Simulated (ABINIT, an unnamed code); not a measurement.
# Quasiparticle gap of Ba2H6Ru (Fm-3m) in ABINIT, part 3 of 3

How does a plane-wave GW calculation on Ba2H6Ru (Fm-3m) run from the first input to the gap?

ABINIT 10.8.3; LDA and many-body steps on it, plane waves. Known limits of the many-body steps: not at the basis limit; no spin polarisation; d states lean on the start; no spin-orbit coupling; coarse k mesh.

So far. Step 4 (Empty states on the mesh, 2×2×2 mesh, 256 bands): On this mesh the gap is 1.676 eV. Step 5 (Screening, 2×2×2 mesh, 234 bands, screening to 176.9 eV): Local fields lower ε∞ by 19 %. On a Γ-centred mesh this coarse the value itself is usually too large, while a short band sum pulls it down.

### 6. Self-energy, 2×2×2 mesh, 234 bands, screening to 176.9 eV

The self-energy is evaluated for the states that the input lists, and the levels follow from it, in one-shot runs by the linearised quasiparticle equation.

This step: G0W0 on LDA, plane waves, norm-conserving pseudopotentials.

run.abi reads:

```
acell 3*1.0 Angstrom
rprim 
  -0.000000000000 4.033653720000 4.033653720000
  4.033653720000 0.000000000000 4.033653720000
  4.033653720000 4.033653720000 0.000000000000
ntypat 3
znucl 56 1 44
natom 9
typat 1 1 2 2 2 2 2 2 3
xred 
  0.750000000000 0.750000000000 0.750000000000
  0.250000000000 0.250000000000 0.250000000000
  0.785767060000 0.785767060000 0.214232940000
  0.214232940000 0.785767060000 0.214232940000
  0.785767060000 0.214232940000 0.214232940000
  0.214232940000 0.214232940000 0.785767060000
  0.785767060000 0.214232940000 0.785767060000
  0.214232940000 0.785767060000 0.785767060000
  0.000000000000 0.000000000000 0.000000000000
pp_dirpath "pseudos"
pseudos "Ba.upf, H.upf, Ru.upf"
ecut 40
ngkpt 2 2 2
nshiftk 1
shiftk 0 0 0
kptopt 1
chksymbreak 0
istwfk *1
occopt 1
irdwfk 1
optdriver 4
nband 234
gwcalctyp 0
ecutsigx 40
symsigma 1
nkptgw 2
kptgw 
  0.0000000000 0.0000000000 0.0000000000
  0.5000000000 0.5000000000 0.0000000000
bdgw 
  19 23
  20 23
ecuteps 6.5
irdscr 1
ppmodel 1
indata_prefix "in"
outdata_prefix "out"
tmpdata_prefix "tmp"
```

The run is started by

```sh
$ OMP_NUM_THREADS=1 mpirun -n 4 abinit run.abi > log
```

Numbers of over 12 decimals in the logs are rounded to 6 here.

Output:

```text
.Version 10.8.3 of ABINIT. v10.8.2 released Aug 2026.

 Symmetries : space group Fm -3 m (#225); Bravais cF (face-center cubic)
[... echo of the input left out ...]
== DATASET  1 ==================================================================
-   mpi_nproc: 4, omp_nthreads: 1 (-1 if OMP is not activated)

--- !DatasetInfo
iteration_state: {dtset: 1, }
dimensions: {natom: 9, nkpt: 3, mband: 234, nsppol: 1, nspinor: 1, nspden: 1, mpw: 10777, }
cutoff_energies: {ecut:  40.0, pawecutdg:  -1.0, }
electrons: {nelect:   4.20000000E+01, charge:   0.00000000E+00, occopt:   1.00000000E+00, tsmear:   1.00000000E-02, }

 SIGMA: Calculation of the GW corrections

 Based on a program developped by R.W. Godby, V. Olevano, G. Onida, and L. Reining.
 Incorporated in ABINIT by V. Olevano, G.-M. Rignanese, and M. Torrent.
.Using double precision arithmetic ; gwpc =  8

[... cell and pseudopotentials left out ...]
--------------------------------------------------------------------------------

 ==== K-mesh for the wavefunctions ====
 Number of points in the irreducible wedge :     3
[... list of points left out ...]
 Together with 48 symmetry operations and time-reversal symmetry
 yields     8 points in the full Brillouin Zone.

 ==== Q-mesh for screening function ====
 Number of points in the irreducible wedge :     3
[... list of points left out ...]
 Together with 48 symmetry operations and time-reversal symmetry
 yields     8 points in the full Brillouin Zone.

 vcoul_init : cutoff-mode = AUXILIARY_FUNCTION
 q-points for optical limit:   1
     1)      0.000010    0.000020    0.000030
 setmesh: FFT mesh size selected  =    64x   64x   64
          total number of points  =       262144

 Number of electrons calculated from density =   42.0000; Expected =   42.0000
 average of density, n =  0.047416
 r_s =    1.7139
 omega_plasma =   21.0048 [eV]

 === KS Band Gaps ===
  >>>> For spin  1
   Minimum direct gap =   1.9080 [eV], located at k-point      :   0.5000  0.5000  0.0000
   Fundamental gap    =   1.6761 [eV], Top of valence bands at :   0.0000  0.0000  0.0000
                                       Bottom of conduction at :   0.5000  0.5000  0.0000
 SIGMA fundamental parameters:
 PLASMON POLE MODEL  1
 number of plane-waves for SigmaX                10777
 number of plane-waves for SigmaC and W            725
 number of plane-waves for wavefunctions         10777
 number of bands                                   234
 number of independent spin polarizations            1
 number of spinorial components                      1
 number of k-points in IBZ                           3
 number of q-points in IBZ                           3
 number of symmetry operations                      48
 number of k-points in BZ                            8
 number of q-points in BZ                            8
 number of frequencies for dSigma/dE                 9
 frequency step for dSigma/dE [eV]                0.25
 number of omega for Sigma on real axis              0
 max omega for Sigma on real axis  [eV]           0.00
 zcut for avoiding poles [eV]                     0.10

 EPSILON^-1 parameters (SCR file):
 dimension of the eps^-1 matrix on file            725
 dimension of the eps^-1 matrix used               725
 number of plane-waves for wavefunctions         10777
 number of bands                                   234
 number of q-points in IBZ                           3
 number of frequencies                               2
 number of real frequencies                          1
 number of imag frequencies                          1

 matrix elements of self-energy operator (all in [eV])

 Perturbative Calculation

--- !SelfEnergy_ee
iteration_state: {dtset: 1, }
kpoint     : [   0.000,    0.000,    0.000, ]
spin       : 1
KS_gap     :    2.653
QP_gap     :    3.743
Delta_QP_KS:    1.090
data: !SigmaeeData |
     Band     E0 <VxcDFT>   SigX SigC(E0)      Z dSigC/dE  Sig(E)    E-E0       E
       19   4.457 -18.832 -22.132   3.488   0.763  -0.310 -18.688   0.144   4.600
       20   4.457 -18.832 -22.132   3.488   0.763  -0.310 -18.688   0.144   4.600
       21   4.457 -18.832 -22.132   3.488   0.763  -0.310 -18.688   0.144   4.600
       22   7.109 -13.033  -7.764  -3.750   0.812  -0.231 -11.799   1.234   8.343
       23   7.109 -13.033  -7.764  -3.750   0.812  -0.231 -11.799   1.234   8.343

--- !SelfEnergy_ee
iteration_state: {dtset: 1, }
kpoint     : [   0.500,    0.500,    0.000, ]
spin       : 1
KS_gap     :    1.908
QP_gap     :    2.864
Delta_QP_KS:    0.955
data: !SigmaeeData |
     Band     E0 <VxcDFT>   SigX SigC(E0)      Z dSigC/dE  Sig(E)    E-E0       E
       20   4.225 -18.135 -21.382   3.396   0.764  -0.310 -18.021   0.114   4.338
       21   4.225 -18.135 -21.382   3.396   0.764  -0.310 -18.021   0.114   4.338
       22   6.133 -12.695  -8.180  -3.203   0.815  -0.227 -11.626   1.069   7.202
       23   6.782  -9.396  -4.515  -3.734   0.832  -0.201  -8.441   0.955   7.737

== END DATASET(S) ==============================================================
================================================================================

 -outvars: echo values of variables after computation  --------
           etotal      0.0000000000E+00
            nband         234
             nkpt           3
          spgroup         225
 [... the other variables as echoed above ...]

 Calculation completed.
```

Numbers from this step:

```
G0W0 gap on the points computed              : 2.602 eV
starting gap on the mesh                     : 1.676 eV
k of the valence top                         : 0, 0, 0
k of the conduction bottom                   : 0.5, 0.5, 0
Z at the valence top                         : 0.763
Z at the conduction bottom                   : 0.815
least direct G0W0 gap on the computed points : 2.864 eV
```

The gap on the mesh goes from 1.68 eV to 2.60 eV, a correction of +0.93 eV.

Limits: finite bands, cutoff and mesh; no spin polarisation; d states lean on the start; no spin-orbit coupling; coarse k mesh. v1 is the top filled band, c1 the lowest empty one. Levels before and after the correction, in eV, zero at the valence-band top of each column:

|  | conduction bottom | valence top |
| --- | --- | --- |
| Kohn-Sham | 1.68 | 0.00 |
| G0W0 | 2.60 | 0.00 |

|  | level | energy (eV) |
| --- | --- | --- |
| Kohn-Sham | Γ v3-v1 | 0.000 |
| Kohn-Sham | Γ c1-c2 | 2.653 |
| Kohn-Sham | (0.5 0.5 0) v2-v1 | -0.232 |
| Kohn-Sham | (0.5 0.5 0) c1 | 1.676 |
| Kohn-Sham | (0.5 0.5 0) c2 | 2.325 |
| G0W0 | Γ v3-v1 | 0.000 |
| G0W0 | Γ c1-c2 | 3.743 |
| G0W0 | (0.5 0.5 0) v2-v1 | -0.262 |
| G0W0 | (0.5 0.5 0) c1 | 2.602 |
| G0W0 | (0.5 0.5 0) c2 | 3.137 |

### 8. What came out

```yaml
lda_gap: 1.68 eV, indirect
g0w0_gap_on_the_mesh: 2.60 eV
gw_settings: 2×2×2 mesh, 234 bands, screening to 176.9 eV, Godby-Needs plasmon pole
known_limits: not at the basis limit; no spin polarisation; d states lean on the start; no spin-orbit coupling; coarse k mesh
```

What this shows: G0W0 moves the gap on the mesh from 1.68 eV to 2.60 eV (+0.93 eV), with Z of 0.76 and 0.81 at the edges. Local fields lower the RPA ε∞ on this mesh from 5.72 to 4.66; a Γ-centred mesh this coarse tends to raise both, most where the direct gap is narrow, while a short band sum lowers them. Only 2 of the mesh's irreducible points were corrected, so a valley elsewhere could overtake. The dearest step here is «empty states on the mesh». Bands and cutoff are finite, so the gap is not at the basis limit. The miss can reach some tenths of an eV and take either sign; the mesh is an error of its own. In the G0W0 run levels were corrected at 2 k points alone, so a gap called «on the mesh» is the least over those, and an edge elsewhere would be missed. The 2×2×2 mesh is coarse for this cell, which bears on the long-range parts of exchange and screening. The runs have no spin polarisation. For a closed low-spin shell that is the natural state; where a d or f shell is open it is a constraint, and the gap is then not the crystal's own. With d states at the gap, one-shot GW leans hard on its start. The many-body steps are scalar-relativistic: spin-orbit coupling is not in them.

[Paths, hosts, dates, memory and timing lines, banners, echoed tables and standing remarks are left out of the program output.]

[Logs are printed without paths, hosts, clocks, repeated set-up lines and the standing remarks that a program may print on its own settings, such as how far it seeks lower states.]

[Runs of the session that timed out or met a known fault of the program may be left out.]

[Hosts, paths, dates, database ids (printed as entryN), source tags and the programs' standing remarks are cut or masked in the printed files.]

[G0W0 gaps are taken among the corrected bands and points alone; a level outside them can change the order at an edge.]

[Where the unnamed code stands beside ABINIT at settings called matched, ABINIT's density can come from a denser mesh and the files from another edition; pairs whose starting gaps differed by over 0.03 eV were left out, so agreement reads better than it is.]
